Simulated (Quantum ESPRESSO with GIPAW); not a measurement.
# Assigning the 17O lines of SrZrO3

The values are calculated: DFT, PBEsol, plane-wave PAW (pslibrary 1.0.0 recipes), scalar-relativistic, GIPAW shieldings (Quantum ESPRESSO with GIPAW, a patched development version). Shieldings are without the macroscopic shape term, which is common to all sites.

```
CELL_PARAMETERS angstrom
-2.88484 2.88484 4.18429
2.88484 -2.88484 4.18429
2.88484 2.88484 -4.18429
ATOMIC_POSITIONS crystal
Zr 0.50000 0.50000 0.00000
Zr 0.00000 0.00000 0.00000
Sr 0.25000 0.75000 0.50000
Sr 0.75000 0.25000 0.50000
O 0.75000 0.75000 0.00000
O 0.25000 0.25000 0.00000
O 0.80823 0.30823 0.11646
O 0.30823 0.19177 0.50000
O 0.69177 0.80823 0.50000
O 0.19177 0.69177 0.88354
```

The cell is a computed entry of the Materials Project; it need not be the form that is stable at ambient conditions.

The O sites:

```csv
site,atom no.,atoms in cell,site symmetry,surroundings,bonds (Å)
O(1),5,2,422,bound to Zr2Sr4,2.09 to 2.88
O(2),7,4,m2m,bound to Zr2Sr4,2.09 to 3.27
```

The lines, in order of position:

```csv
line,σ_iso (ppm),relative area,span (ppm),skew
A,-130.7,1,289.3,1.00
B,-148.7,2,310.9,0.87
```

**Question.** Which site gives which line?

The calculated assignment is A is O(1) (bound to Zr2Sr4); B is O(2) (bound to Zr2Sr4). The areas settle A and B, whose multiplicities are unique. O(1) lies on an axis of order three or more, which demands an axial or isotropic tensor.

Measured cost of this study's runs, whether or not they are used above (PBEsol, SrZrO3, 10 atoms), all on 4 MPI ranks of Arm Neoverse V2, shared host:

| program | run | k-mesh | cutoff | wall time |
| --- | --- | --- | --- | --- |
| Quantum ESPRESSO's pw.x | SCF | 4×4×4 | 55 Ry | 79 s |
| Quantum ESPRESSO's pw.x | SCF | 5×5×5 | 55 Ry | 3.4 min |
| Quantum ESPRESSO's gipaw.x | NMR shieldings | 5×5×5 | 55 Ry | 21 min |
| Quantum ESPRESSO's pw.x | relaxation of atoms | 4×4×4 | 50 Ry | 3 min |
| Quantum ESPRESSO's pw.x | SCF | 5×5×5 | 45 Ry | 1.9 min |
| Quantum ESPRESSO's gipaw.x | NMR shieldings | 5×5×5 | 45 Ry | 11 min |

Each time is that of one step. Some steps read the files of earlier runs, which need not all be listed here.

[Banner, clock, file and message-heading lines were taken out of the pw.x and gipaw.x logs.]

[Logs are printed without paths, hosts, clocks, repeated set-up lines and the standing remarks that a program may print on its own settings, such as how far it seeks lower states.]

[Hosts, paths, dates, database ids (printed as entryN), source tags and the programs' standing remarks are cut or masked in the printed files.]

[This study's Quantum ESPRESSO runs used a patched development version (8.0dev).]
